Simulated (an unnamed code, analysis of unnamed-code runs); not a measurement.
**Al2ZnS4 (Fd-3m):Zn_i (+1), core-level shifts**

The cell holds 57 atoms: 16 Al, 9 Zn and 32 S. Cell: a = 9.974 Å, b = 9.974 Å, c = 9.974 Å, α = 90.0°, β = 90.0°, γ = 90.0°. It derives from Al2ZnS4 (space group Fd-3m). Nearest the centre at fractional (0.413, 0.125, 0.337): Zn57 at 0.52 Å, S47 at 2.21 Å, S25 at 2.21 Å, Zn17 at 2.50 Å, Zn23 at 2.51 Å, S33 at 2.61 Å, S30 at 2.62 Å, S37 at 2.96 Å. The cell carries charge +2.

```yaml
method: plane-wave PAW DFT, PBEsol; single point of a charged defect supercell with a full core hole on one atom; PAW set soft_1 (and 1 further level or step)
program: the unnamed code and analysis of the unnamed code runs 0.2.0
settings_of_one_run: cutoff 420 eV, 1×1×1 k-mesh, smearing width 0.01 eV, host energy dense -1125.3 eV/atom, host miss at planned k 0.0373588 eV/atom, planned k 1x1x1 Gamma-centred, hole atom 36, distance 2.96 Å, PAW set soft 1, cell from the host's, relaxed in a run of its own
cost: 7 runs, 1.8 min in all on 4 threads of Arm Neoverse V1, shared host (the runs of this entry)
notes: The cell carries charge +2 in a uniform background. The run is spin-polarised, with a total moment of 1.00 μB a cell (absolute 1.13). One k-point samples the zone, so gaps and level spacings can miss the band edges. Keep in mind: sampling at the zone centre alone can move energies of charged and open-shell states by tenths of an eV or more in cells of this size; PBEsol makes the gap too small and tends to spread out bound carriers.
shift_of_zn_2p_on_zn17_2p5_a_from_the_centre: +0.43 eV
shift_of_s_2p_on_s47_2p2_a_from_the_centre: +0.26 eV
shift_of_s_2p_on_s33_2p6_a_from_the_centre: +0.26 eV
shift_of_s_2p_on_s37_3p0_a_from_the_centre: +0.26 eV
```

The largest shift is +0.43 eV, on Zn17: the images of the charged defect can move it by tenths of an eV, so its size isn't settled. Total-energy differences hold the final-state screening. The far atom is only some ångströms off, so it stands for the bulk roughly; holes see their images.

[Logs are printed without paths, hosts, clocks, repeated set-up lines and the standing remarks that a program may print on its own settings, such as how far it seeks lower states.]

[Hosts, paths, dates, database ids (printed as entryN), source tags and the programs' standing remarks are cut or masked in the printed files.]
